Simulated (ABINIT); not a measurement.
Related calculations, starting from SnS (Pnma).

It takes space group Pnma (No. 62, orthorhombic). The conventional cell has a = 11.200 Å, b = 3.987 Å, c = 4.334 Å, α = 90.00°, β = 90.00°, γ = 90.00°. Sn has 3 S at 2.63 to 2.67 Å nearest. Nearest to S lie 3 Sn at 2.63 to 2.67 Å. Farther neighbours and most contacts between anions are not listed.

```cif
data_structure
_symmetry_space_group_name_H-M 'P 1'
_symmetry_Int_Tables_number 1
_cell_length_a 11.2000
_cell_length_b 3.9870
_cell_length_c 4.3340
_cell_angle_alpha 90.000
_cell_angle_beta 90.000
_cell_angle_gamma 90.000
_cell_volume 193.53
loop_
_atom_site_label
_atom_site_type_symbol
_atom_site_fract_x
_atom_site_fract_y
_atom_site_fract_z
_atom_site_occupancy
Sn1 Sn 0.11940 0.25000 0.11980 1
Sn2 Sn 0.38060 0.75000 0.61980 1
Sn3 Sn 0.61940 0.25000 0.38020 1
Sn4 Sn 0.88060 0.75000 0.88020 1
S5 S 0.85080 0.25000 0.47930 1
S6 S 0.64920 0.75000 0.97930 1
S7 S 0.35080 0.25000 0.02070 1
S8 S 0.14920 0.75000 0.52070 1
```

The cell and positions come from the Crystallography Open Database and are kept as given unless a step says otherwise.

G0W0 on PBE (1×2×2 mesh, Godby-Needs plasmon pole), bands and screening cutoff raised together. Program: ABINIT 10.8.3.

```csv
run,1000 / bands,G0W0 gap (eV)
"475 bands, screening to 201.4 eV",2.105,1.339
"345 bands, screening to 157 eV",2.899,1.304
"251 bands, screening to 120.8 eV",3.984,1.262
"182 bands, screening to 90.6 eV",5.495,1.220
"108 bands, screening to 50.3 eV",9.259,1.231
```

**Question.** Fit the values against 1000 / bands by a straight line and predict the withheld run, 139 bands, screening to 68.6 eV (1000 / bands = 7.194). How good is the prediction?

Least squares: the means are x = 4.748 and y = 1.271 eV; Σ(x − x̄)(y − ȳ) = -0.4524 and Σ(x − x̄)² = 31.9, so the slope is -0.01418.

G0W0: 1.339 −0.01418 x eV, with an r.m.s. residual of 0.027 eV. It predicts 1.237 eV; the run gave 1.217 eV, a miss of −0.020 eV, 16 % of the range of the series. The form is too simple for this series: the cheapest rung is not yet where the law holds.

With all rows in place the slope between neighbours lies between -0.04412 and +0.00678, so the series is no line and its intercept is not to be trusted.

Limits: not at the basis limit; no spin-orbit coupling; coarse k mesh.

Measured cost of this study's runs, whether or not they are used above (ABINIT, PBE, SnS, 8 atoms, cutoff 38 Ha), all on 4 MPI ranks of Arm Neoverse V2, shared host:

| run | k-mesh | bands | screening cutoff | frequencies | wall time |
| --- | --- | --- | --- | --- | --- |
| SCF | 2×4×4 | – | – | – | 3.5 min |
| states at fixed density | 1×2×2 | 521 | – | – | 9.4 min |
| screening | 1×2×2 | 108 | 1.9 Ha | plasmon pole | 53 s |
| G0W0 self-energy | 1×2×2 | 108 | 1.9 Ha | plasmon pole | 11 s |
| screening | 1×2×2 | 139 | 2.5 Ha | plasmon pole | 86 s |
| G0W0 self-energy | 1×2×2 | 139 | 2.5 Ha | plasmon pole | 15 s |
| screening | 1×2×2 | 182 | 3.3 Ha | plasmon pole | 2.4 min |
| G0W0 self-energy | 1×2×2 | 182 | 3.3 Ha | plasmon pole | 26 s |
| screening | 1×2×2 | 251 | 4.4 Ha | plasmon pole | 3.7 min |
| G0W0 self-energy | 1×2×2 | 251 | 4.4 Ha | plasmon pole | 64 s |
| screening | 1×2×2 | 345 | 5.8 Ha | plasmon pole | 6 min |
| G0W0 self-energy | 1×2×2 | 345 | 5.8 Ha | plasmon pole | 2.8 min |
| screening | 1×2×2 | 475 | 7.4 Ha | plasmon pole | 11 min |
| G0W0 self-energy | 1×2×2 | 475 | 7.4 Ha | plasmon pole | 7.5 min |

Each time is that of one step. Some steps read the files of earlier runs, which need not all be listed here.

[Paths, hosts, dates, memory and timing lines, banners, echoed tables and standing remarks are left out of the program output.]

[Logs are printed without paths, hosts, clocks, repeated set-up lines and the standing remarks that a program may print on its own settings, such as how far it seeks lower states.]

[Runs of the session that timed out or met a known fault of the program may be left out.]

[Hosts, paths, dates, database ids (printed as entryN), source tags and the programs' standing remarks are cut or masked in the printed files.]

[G0W0 gaps are taken among the corrected bands and points alone; a level outside them can change the order at an edge.]

[Where the unnamed code stands beside ABINIT at settings called matched, ABINIT's density can come from a denser mesh and the files from another edition; pairs whose starting gaps differed by over 0.03 eV were left out, so agreement reads better than it is.]
